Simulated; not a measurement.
# Germanium (Fd-3m, 2 atoms a cell): the gap under strain at three levels

Does the cheap functional get the change of gap under strain right for Germanium (Fd-3m, 2 atoms a cell)?

Main program and level: unnamed code; a semilocal functional, HSE06 and G0W0, plane waves, PAW.

### Step 1. Set-up

The structure is cubic, space group Fd-3m (No. 227). Conventional cell: a = 5.658 Å, b = 5.658 Å, c = 5.658 Å, α = 90.00°, β = 90.00°, γ = 90.00°. Nearest to Ge lie 4 Ge at 2.45 Å.

The start is a cell from the Crystallography Open Database.

### Step 2. Unstrained: relaxing the ions

Gaps follow bond lengths, so the structure is brought to rest first.

This step: DFT, r2SCAN, plane waves, PAW; PAW set soft_1.

Contents of input.yaml:

```yaml
crystal:
  lattice:
    - [0.0, 2.82891, 2.82891]
    - [2.82891, 0.0, 2.82891]
    - [2.82891, 2.82891, 0.0]
  atoms:
    - { symbol: Ge, position: [0.0, 0.0, 0.0] }
    - { symbol: Ge, position: [0.25, 0.25, 0.25] }
kpoints:
  mp_grid: { grid: [6, 6, 6] }
hamiltonian:
  xc: r2scan
  pseudopotentials: { kind: paw, paw: { folder: soft_1 } }
scf:
  occupations: { method: fermi_dirac, width: 0.02 }
relax:
  f_tol: 0.01
```

Started as:

```sh
dft run input.yaml --threads 3 --pin off --max-ram 92160MiB --backend cuda --events-out ev --progress --plain --runs-dir out --devices 1 --max-vram 13GiB
```

Numbers of over 12 decimals in the logs are rounded to 6 here.

Output:

```text
GPUs: using 1 of 1 available (devices: 1).
Engine: dft, x86_64-unknown-linux-gnu
Pseudopotentials: kind: paw
Pseudopotential: Ge, paw, valence charge 14, recommended cutoff 500 eV (meta_gga), soft_1/Ge.paw
Functional definition: r2SCAN
  parameter k0 = 0.174
  parameter k1 = 0.065
  parameter a1 = 4.9479
  exchange = r2scan_x(k0 = k0, k1 = k1, a1 = a1)
  correlation = r2scan_c
device memory: the entry about to start is reckoned to put 0.8 GiB on a device that reports 59.9 GiB free (of which the cap on the GPU budget leaves the run 13.0 GiB)
GPU FFT provider: cuFFT
GPU libraries: cuBLAS 13.8.2, cuFFT 12.4.0, cuSOLVER 12.3.4
Crystal: 2 atoms, lattice volume = 45.278 Å³
Basis set: ecut = 500 eV, 1139 PW (Γ), exchange–correlation on 120×120×120 points (64 copies of the dense FFT grid, shifted against one another)
Bands: 18, of which v1, the nominal top of the filled ones, is band 14 counted from 1 (13 counted from 0)
Symmetry: 48 space group operations
Space group: Fd-3m (ITA 227), of the structure as read, at distance tolerance 3.6e-5 Å
k-points: 16 of 216
Non-local potential: Ge, projectors of the file, l = 0: 2, l = 1: 2, l = 2: 3, l = 3: 1
PAW form: soft (Blöchl's): semilocal exchange-correlation on the pseudo side does not see the compensation charge
PAW frozen core: Ge, regenerated for the run's functional (the file was generated under x = pbe(κ = 0.804, μ = 0.219515), c = pbe(β = 0.066725))
PAW one-centre angular grid: Ge, 590 points (default); XC on 160 Gauss nodes
Initial density: superposition of atomic densities (chi_scale 0.1, normalization cell)
Initial wavefunctions: pseudopotential atomic-orbital guess
GPU buffer pool allocated for 27000 grid points (all kernels)
GPU transforms: local potential and band sums: pruned to the plane-wave sphere, on 30×30×30
Functional: x = r2scan, c = r2scan; τ floored in thin density (d = 2e-4 eV/Å³)
iter 1 solved again at ethr=1.77e-3 eV; its pass at ethr=3.10e-3 eV (dr2=4.95e-1 eV) is discarded
SCF iter   1: F=—  HF=-8605.718144 eV  |F-HF|=—  |Δ(HF+E_count)|=         —  Δρ=3.84e-2  dr2=5.00e-1  dr2_τ=4.81e-3  ethr=1.77e-3  ⟨swp⟩=1.0  Hψ=1744  notcnv=0
preconditioner: auto → none  [insulator: Δε(μ)=0.166 eV  Ē_g=24.342 eV  σ=0.020 eV  W_gap=0.96  n_scr=14 (ndim 8)  ℏωp=29.2 eV  f_vac=0.000  D(μ)=0.02/eV (n_scr^D=0)  ε∞_Penn≈2.4]
SCF iter   2: F=—  HF=-8605.760903 eV  |F-HF|=—  |Δ(HF+E_count)|=   4.28e-2  Δρ=1.95e-2  dr2=1.07e-1  dr2_τ=7.04e-4  ethr=1.77e-3  ⟨swp⟩=2.0  Hψ=351  notcnv=0
SCF iter   3: F=—  HF=-8605.792941 eV  |F-HF|=—  |Δ(HF+E_count)|=   3.20e-2  Δρ=3.00e-3  dr2=1.62e-3  dr2_τ=3.41e-5  ethr=3.81e-4  ⟨swp⟩=3.1  Hψ=576  notcnv=0
SCF iter   4: F=—  HF=-8605.791282 eV  |F-HF|=—  |Δ(HF+E_count)|=   1.66e-3  Δρ=6.48e-4  dr2=7.51e-5  dr2_τ=1.02e-6  ethr=5.79e-6  ⟨swp⟩=2.1  Hψ=578  notcnv=0
SCF iter   5: F=—  HF=-8605.791340 eV  |F-HF|=—  |Δ(HF+E_count)|=   5.84e-5  Δρ=1.28e-4  dr2=2.87e-6  dr2_τ=4.41e-8  ethr=2.68e-7  ⟨swp⟩=2.0  Hψ=512  notcnv=0
SCF iter   6: F=-8605.791342 eV  HF=-8605.791342 eV  |F-HF|=3.59e-9  |Δ(HF+E_count)|=   1.12e-6  Δρ=4.03e-6  dr2=2.07e-9  dr2_τ=9.80e-11  ethr=3.57e-10  ⟨swp⟩=3.0  Hψ=1161  notcnv=0
SCF 1 converged in 6 iterations: F = -8605.791342 eV  dr2 = 2.07e-9
[...]
relax step   1: F+E_penalty+E_count = -8605.79134154 eV  Δ(F+E_penalty+E_count) = +0.000e0 eV  max|allowed force component| = 2.313e-18 eV/Å  Δτ_max = 0.0000 Å  (6 SCF iters, accepted)
device memory: the entry about to start is reckoned to put 0.8 GiB on a device that reports 58.4 GiB free (of which the cap on the GPU budget leaves the run 13.0 GiB)
GPU FFT provider: cuFFT
GPU libraries: cuBLAS 13.8.2, cuFFT 12.4.0, cuSOLVER 12.3.4
[...]
GPU buffer pool allocated for 27000 grid points (all kernels)
GPU transforms: local potential and band sums: pruned to the plane-wave sphere, on 30×30×30
[...]
SCF 2 converged in 2 iterations: F = -8605.791342 eV  dr2 = 4.89e-10
[...]
SCF converged after 2 iterations
Free energy (F): -8605.791342 eV
Harris-Foulkes:  -8605.791342 eV  (|F-HF|=1.30e-9)
Internal energy: -8605.791341 eV  (E = F + TS)
E sigma→0 (E₀):  -8605.791341 eV
Entropy (-TS):   -0.000000 eV (-0.000 meV/atom)
Fermi energy:    8.576637 eV
--- Per-component energies (eV) ---
  E_band       = -318.670722
  E_kinetic    = 185.144792
  E_local      = -4502.985226  (includes V_loc(G=0)·N_el)
  E_nonlocal   = 437.077344
  E_hartree    = 2149.160756
  E_xc         = -131.780257
  E_vxc        = -136.699882  (∫ρ·V_xc dr)
  E_paw        = -4053.102512  (= ΣΔE_a)
  E_vpaw       = -606.674105  (= ΣTr[D̂ρ^β])
  E_aug_tail   = -0.000008  (compensation charges beyond the density's cutoff)
  E_vtau       = 7.144814  (kinetic-family band-sum trace: ∫τ·v_τ [+ j·A + Jᵃ·Aᵃ] dr)
  E_ewald      = -2687.134708
  E_core_change = -2.171521  (= ΣΔE_core)
  E_smearing   = -0.000000  (= −TS)
  E_closure    = -0.000000  (closes the sum)
  Σ components = -8605.791342   (vs F -8605.791342, Δ=0.00e0)
--- Forces (eV/Å), atoms counted from 1 ---
  atom   1  Ge     0.00000000     0.00000000     0.00000000
  atom   2  Ge     0.00000000     0.00000000     0.00000000
  max |Σ_I F_I| component: 1.30e-16 eV/Å
--- Relaxed structure (1 steps of the walk, 1 accepted, 0 SCFs on fresh bases) ---
  F+E_penalty+E_count = -8605.79134154 eV   max|allowed force component| = 2.313e-18 eV/Å
  atoms:
    - { symbol: Ge, position: [0.0, 0.0, 0.0] }
    - { symbol: Ge, position: [0.25, 0.25, 0.25] }
```

Wall time 10 s (1 × NVIDIA H100 80GB HBM3 (shared by 6 runs) with 3 threads of AMD EPYC 7R13 (Zen 3), shared host); peak memory 0.93 GiB.

The forces vanish from the start, and no atom moves.

### Step 3. Unstrained: r2SCAN

The meta-GGA depends on the orbitals through the kinetic-energy density, which usually opens the gap somewhat.

input.yaml, the sections that differ from step 2:

```yaml
kpoints:
  mp_grid: { grid: [8, 8, 8] }
  band_path:
    path:
      - [0.0, 0.0, 0.0]
      - [0.5, 0.0, 0.5]
      - [0.625, 0.25, 0.625]
      - [0.375, 0.375, 0.75]
      - [0.5, 0.5, 0.5]
      - [0.5, 0.25, 0.75]
    npoints: 1
scf:
  occupations: { method: fermi_dirac, width: 0.02 }
  n_extra_bands: 4
output:
  eigenvalues: true
  forces: true
  stress: true
# crystal, hamiltonian: as in step 2
# relax: removed
```

Output:

```text
[...]
GPUs: using 1 of 1 available (devices: 1).
[...]
GPU FFT provider: cuFFT
GPU libraries: cuBLAS 13.8.2, cuFFT 12.4.0, cuSOLVER 12.3.4
Crystal: 2 atoms, lattice volume = 45.278 Å³
Basis set: ecut = 500 eV, 1139 PW (Γ), exchange–correlation on 120×120×120 points (64 copies of the dense FFT grid, shifted against one another)
Bands: 18, of which v1, the nominal top of the filled ones, is band 14 counted from 1 (13 counted from 0)
Symmetry: 48 space group operations
[...]
k-points: 29 of 512
[...]
GPU buffer pool allocated for 27000 grid points (all kernels)
[...]
SCF iter   6: F=-8605.821607 eV  HF=-8605.821607 eV  |F-HF|=3.42e-9  |Δ(HF+E_count)|=   1.09e-6  Δρ=4.00e-6  dr2=2.21e-9  dr2_τ=9.83e-11  ethr=3.57e-10  ⟨swp⟩=4.0  Hψ=2597  notcnv=0
SCF 1 converged in 6 iterations: F = -8605.821607 eV  dr2 = 2.21e-9
[...]
NSCF: frozen V_eff on 6 k-points
SCF converged after 6 iterations
Free energy (F): -8605.821607 eV
[...]
Internal energy: -8605.821607 eV  (E = F + TS)
E sigma→0 (E₀):  -8605.821607 eV
Entropy (-TS):   -0.000000 eV (-0.000 meV/atom)
Fermi energy:    8.571072 eV
[...]
--- Stress (GPa, compression-positive) ---
        0.542344      -0.000000       0.000000
        0.000000       0.542344      -0.000000
        0.000000       0.000000       0.542344
  P = ⅓ Tr σ = 0.5423 GPa (5.423 kbar)
--- Band table (eV; the first three rows and the last of 29) ---
  k-point 0: bands = [... 10 lower, -4.9483, 8.3470, 8.3470, 8.3470, 8.7893, 11.0744, 11.0744, 11.0744]
  k-point 1: bands = [... 10 lower, -4.7486, 6.0149, 7.9956, 7.9956, 9.6801, 11.5460, 11.5460, 12.1434]
  k-point 2: bands = [... 10 lower, -4.1691, 3.5193, 7.4185, 7.4185, 9.3059, 12.2179, 12.2179, 14.4580]
  k-point 28: bands = [... 10 lower, -0.7589, -0.7589, 4.2952, 4.2952, 13.0505, 13.0505, 13.4125, 13.4125]
```

Run time: 5 s. Hardware: 1 × NVIDIA H100 80GB HBM3 (shared by 6 runs) with 3 threads; peak memory 0.93 GiB; 3.4 s of CPU time.

This step gave:

| Item | Value |
| --- | --- |
| pressure | 0.5423 GPa |
| gap | 0.4423 eV |
| valence top at | Γ |
| conduction bottom at | Γ |
| least direct gap | 0.4423 eV |

The gap is direct, at Γ.

### Step 4. Unstrained: G0W0

Now the one-shot GW correction: screening in the RPA, then the self-energy of the levels asked for. This step takes PAW set soft_1 files.

This step: G0W0 on r2SCAN, plane waves, PAW; PAW set soft_1.

input.yaml, the sections that differ from step 3:

```yaml
kpoints:
  mp_grid: { grid: [6, 6, 6] }
scf:
  occupations: { method: fixed }
gw:
  n_empty_bands: 170
  ecut_chi: 140
  qp_bands: [v2, c2]
  qp_kpoints: band_edges
  screening: { model: contour_deformation }
# crystal, hamiltonian: as in step 3
# output: removed
```

Output:

```text
GPUs: using 1 of 1 available (devices: 1).
[...]
GPU FFT provider: cuFFT
GPU libraries: cuBLAS 13.8.2, cuFFT 12.4.0, cuSOLVER 12.3.4
Crystal: 2 atoms, lattice volume = 45.278 Å³
Basis set: ecut = 500 eV, 1139 PW (Γ), exchange–correlation on 120×120×120 points (64 copies of the dense FFT grid, shifted against one another)
Bands: 18, of which v1, the nominal top of the filled ones, is band 14 counted from 1 (13 counted from 0)
Symmetry: 48 space group operations
[...]
k-points: 16 of 216
[...]
GPU buffer pool allocated for 27000 grid points (all kernels)
[...]
SCF iter   6: F=-8605.791342 eV  HF=-8605.791342 eV  |F-HF|=3.93e-9  |Δ(HF+E_count)|=   9.81e-7  Δρ=3.93e-6  dr2=1.48e-9  dr2_τ=8.94e-11  ethr=3.57e-10  ⟨swp⟩=3.9  Hψ=1248  notcnv=0
SCF 1 converged in 6 iterations: F = -8605.791342 eV  dr2 = 1.48e-9
[...]
NSCF: frozen V_eff on 16 k-points, pencils in batches of 32, up to order 72
[...]
G₀W₀ screening: q 1/16
[... further progress lines ...]
[...]
SCF converged after 6 iterations
Free energy (F): -8605.791342 eV
[...]
Internal energy: -8605.791342 eV  (E = F + TS)
E sigma→0 (E₀):  -8605.791342 eV
Fermi energy:    8.352473 eV
[...]
--- Band table (eV; the first three rows and the last of 16) ---
  k-point 0: bands = [... 10 lower, -4.9424, 8.3525, 8.3525, 8.3525, 8.7961, 11.0783, 11.0783, 11.0783]
  k-point 1: bands = [... 10 lower, -4.5893, 5.1604, 7.8042, 7.8042, 9.6005, 11.8074, 11.8074, 12.8856]
  k-point 2: bands = [... 10 lower, -3.6103, 2.0807, 7.1228, 7.1228, 9.0465, 12.3813, 12.3813, 15.9128]
  k-point 15: bands = [... 10 lower, -0.7794, -0.7794, 4.4752, 4.4752, 11.3405, 11.3405, 15.3812, 15.3812]
--- G₀W₀: contour deformation, 8 samples at zero and on the imaginary axis and 2 off it, 216 q-points, 170 empty bands' worth ---
  eigenvalues of the whole cell's RPA ε∞ on this k-mesh (on a slab, of 1 + 4πα/V) = 90.4603, 90.4603, 90.4603; static W/v taken at q = 0 is 0.011055
  bands read: the sum over 184 bands ends inside a degenerate multiplet in 2 slots, whose members it reads at an even weight; the widest, k=0: bands 183 to 185 (counted from 1) at 2/3 each
  gw.qp_kpoints: band_edges: 9 of 16 stored k-points solved, in 1 pass; an edge of the gap read off the rows below is read off those points alone
    valence top: of the k-points left out ik 8 came nearest to being solved in a further pass, in band 14 (counted from 1, as in the quasiparticle table): it holds the edge there only if its correction is more favourable than any solved in that band by at least 0.725 eV; those differ by 0.015 eV
    conduction bottom: of the k-points left out ik 10 came nearest to being solved in a further pass, in band 15 (counted from 1, as in the quasiparticle table): it holds the edge there only if its correction is more favourable than any solved in that band by at least 0.666 eV; those differ by 0.310 eV
    ik  band        ε_KS         Σx   Σc(E_QP)       V_xc       Z   E_QP_lin       E_QP  E_QP is
     0    13      8.3525   -15.5382     0.6108   -14.6486  0.7667     8.0698     8.0737  root
     0    14      8.3525   -15.5382     0.6108   -14.6486  0.7667     8.0698     8.0737  root
     0    15      8.7961   -12.8800    -3.8680   -16.9385  0.7681     8.9880     8.9865  root
     0    16     11.0783    -8.4082    -4.1013   -12.5751  0.7563    11.1440    11.1438  root
     1    13      7.8042   -15.2419     0.7293   -14.2436  0.7632     7.5317     7.5353  root
     1    14      7.8042   -15.2419     0.7293   -14.2436  0.7632     7.5317     7.5353  root
     1    15      9.6005   -10.3407    -3.8366   -14.2617  0.7666     9.6851     9.6849  root
     1    16     11.8074    -8.5380    -4.2956   -12.8764  0.7501    11.8503    11.8502  root
[...]
15    13      4.4752   -14.6161     2.0290   -12.3035  0.7232     4.1870     4.1915  root
    15    14      4.4752   -14.6161     2.0290   -12.3035  0.7232     4.1870     4.1915  root
    15    15     11.3405    -7.6957    -4.2594   -11.8713  0.7572    11.2570    11.2567  root
    15    16     11.3405    -7.6957    -4.2594   -11.8713  0.7572    11.2570    11.2567  root
```

Elapsed: 23 s, on 1 × NVIDIA H100 80GB HBM3 (shared by 6 runs) with 3 threads; peak memory 1.2 GiB.

This step gave:

- bands summed: 184
- RPA ε∞ on this mesh (eigenvalues): 90.46, 90.46, 90.46
- plane waves in the screening matrix: 169
- q-points in the mesh: 216
- G0W0 gap on the mesh: 0.7768 eV
- k of the valence top: 0, 0, 0
- k of the conduction bottom: 0, 0, -0.5
- starting gap on the mesh: 0.4437 eV
- Z at the valence top: 0.7667
- Z at the conduction bottom: 0.7713
- least direct G0W0 gap on the computed points: 0.9129 eV

The gap on the mesh goes from 0.44 eV to 0.78 eV, a correction of +0.33 eV, though a band edge has moved to another state.

### Step 5. Unstrained: HSE06

HSE06 mixes in a quarter of exact exchange at short range. Exchange couples all pairs of k points, which makes a full band path dear, so levels are read on the mesh and at chosen points.

This step: DFT, HSE06, plane waves, PAW; PAW set soft_1.

Contents of input.yaml:

```yaml
crystal:
  lattice:
    - [0.0, 2.82891, 2.82891]
    - [2.82891, 0.0, 2.82891]
    - [2.82891, 2.82891, 0.0]
  atoms:
    - { symbol: Ge, position: [0.0, 0.0, 0.0] }
    - { symbol: Ge, position: [0.25, 0.25, 0.25] }
kpoints:
  mp_grid: { grid: [4, 4, 4] }
  band_path:
    path:
      - [0.0, 0.0, 0.0]
      - [0.5, 0.0, 0.5]
      - [0.625, 0.25, 0.625]
      - [0.375, 0.375, 0.75]
      - [0.5, 0.5, 0.5]
      - [0.5, 0.25, 0.75]
    npoints: 1
hamiltonian:
  xc: hse06
  pseudopotentials: { kind: paw, paw: { folder: soft_1 } }
scf:
  occupations: { method: fixed }
  n_extra_bands: 4
output:
  eigenvalues: true
```

Output:

```text
[...]
GPUs: using 1 of 1 available (devices: 1).
[...]
davidson cushion auto → on  (no smearing: the cushion is to keep the highest requested band from converging to the state above it; pin scf.eigensolver.cushion to override)
[...]
GPU FFT provider: cuFFT
GPU libraries: cuBLAS 13.8.2, cuFFT 12.4.0, cuSOLVER 12.3.4
Crystal: 2 atoms, lattice volume = 45.278 Å³
Basis set: ecut = 420 eV, 893 PW (Γ)
Bands: 18, of which v1, the nominal top of the filled ones, is band 14 counted from 1 (13 counted from 0)
Symmetry: 48 space group operations
[...]
k-points: 8 of 64
[...]
GPU buffer pool allocated for 19683 grid points (all kernels)
[...]
SCF iter   1: F=—  HF=-8589.698517 eV  |F-HF|=—  |Δ(HF+E_count)|=         —  Δρ=3.69e-2  dr2=5.05e-1  ethr=1.00e-1  ⟨swp⟩=4.8  Hψ=419  notcnv=0
[...]
SCF 3 converged in 2 iterations: F = -8591.504512 eV  dr2 = 9.95e-8
hybrid outer 2: dexx = +5.455e-7 eV, tail = 2.28e-7 eV, Δε = 3.56e-3 eV (about 3.64e-4 eV left of the loop's levels)
[...]
hybrid SCF converged: 2 outer / 8 inner (+7 warm-up), last move |dexx| = 5.45e-7 eV, tail = 2.28e-7 eV
Stability not checked: this state was not tested for a lower state beside it, because the functional holds exact exchange (a hybrid, or Hartree-Fock), whose exchange loop this test does not read (fock_operator; see scf.lower_state_search)
Free energy (F): -8591.504512 eV
Frozen-core exchange: fock
[...]
Internal energy: -8591.504512 eV  (E = F + TS)
E sigma→0 (E₀):  -8591.504512 eV
Fermi energy:    8.224881 eV
[...]
--- Band table (eV; the first three rows and the last of 8) ---
  k-point 0: bands = [... 10 lower, -5.7835, 8.2249, 8.2249, 8.2249, 9.1766, 11.4665, 11.4665, 11.4665]
  k-point 1: bands = [... 10 lower, -4.9604, 3.2257, 7.2893, 7.2893, 9.6260, 12.6090, 12.6090, 14.8271]
  k-point 2: bands = [... 10 lower, -3.4547, -0.0364, 6.7070, 6.7070, 9.0998, 12.6996, 12.6996, 16.1826]
  k-point 7: bands = [... 10 lower, -1.3350, -1.3350, 4.0152, 4.0152, 13.4645, 13.4645, 13.6597, 13.6597]
```

Run time: 16 s. Hardware: 1 × NVIDIA H100 80GB HBM3 (shared by 6 runs) with 3 threads; peak memory 1.1 GiB; 11 s of CPU time.

Numbers from this step:

| Item | Value |
| --- | --- |
| gap | 0.8749 eV |
| valence top at | Γ |
| conduction bottom at | L |
| least direct gap | 0.9517 eV |
| exact-exchange fraction | 0.25 |

The gap stands +0.43 eV against r2SCAN, and the conduction bottom moves to (0.500, 0.500, 0.500).

### Step 6. Hydrostatic +1.5 %: relaxing the ions

This step: DFT, r2SCAN, plane waves, PAW; PAW set soft_1.

The cell differs from the one that the last finished run ended in (a 4.001 → 4.061 Å, b 4.001 → 4.061 Å, c 4.001 → 4.061 Å).

Contents of input.yaml:

```yaml
crystal:
  lattice:
    - [0.0, 2.87134365, 2.87134365]
    - [2.87134365, 0.0, 2.87134365]
    - [2.87134365, 2.87134365, 0.0]
  atoms:
    - { symbol: Ge, position: [0.0, 0.0, 0.0] }
    - { symbol: Ge, position: [0.25, 0.25, 0.25] }
kpoints:
  mp_grid: { grid: [6, 6, 6] }
hamiltonian:
  xc: r2scan
  pseudopotentials: { kind: paw, paw: { folder: soft_1 } }
scf:
  occupations: { method: fermi_dirac, width: 0.02 }
relax:
  f_tol: 0.01
```

Output:

```text
GPUs: using 1 of 1 available (devices: 1).
[...]
GPU FFT provider: cuFFT
GPU libraries: cuBLAS 13.8.2, cuFFT 12.4.0, cuSOLVER 12.3.4
Crystal: 2 atoms, lattice volume = 47.346 Å³
Basis set: ecut = 500 eV, 1243 PW (Γ), exchange–correlation on 120×120×120 points (64 copies of the dense FFT grid, shifted against one another)
Bands: 18, of which v1, the nominal top of the filled ones, is band 14 counted from 1 (13 counted from 0)
[...]
SCF converged after 2 iterations
Free energy (F): -8605.777562 eV
[...]
Internal energy: -8605.777153 eV  (E = F + TS)
E sigma→0 (E₀):  -8605.777358 eV
Entropy (-TS):   -0.000409 eV (-0.205 meV/atom)
Fermi energy:    7.797873 eV
[...]
--- Relaxed structure (1 steps of the walk, 1 accepted, 0 SCFs on fresh bases) ---
  F+E_penalty+E_count = -8605.77756241 eV   max|allowed force component| = 1.388e-17 eV/Å
  atoms:
    - { symbol: Ge, position: [0.0, 0.0, 0.0] }
    - { symbol: Ge, position: [0.25, 0.25, 0.25] }
```

The job ended after 10 s (1 × NVIDIA H100 80GB HBM3 (shared by 6 runs) with 3 threads; peak memory 0.92 GiB).

The forces vanish from the start, and no atom moves.

(Continued in part 2 of 3.)

[Paths, hosts, dates, memory and timing lines, banners, echoed tables and standing remarks are left out of the program output.]

[Logs are printed without paths, hosts, clocks, repeated set-up lines and the standing remarks that a program may print on its own settings, such as how far it seeks lower states.]

[Runs of the session that timed out or met a known fault of the program may be left out.]

[Cells called generated may have been cut or substituted from an entry of the Crystallography Open Database or the Materials Project.]

[Hosts, paths, dates, database ids (printed as entryN), source tags and the programs' standing remarks are cut or masked in the printed files.]
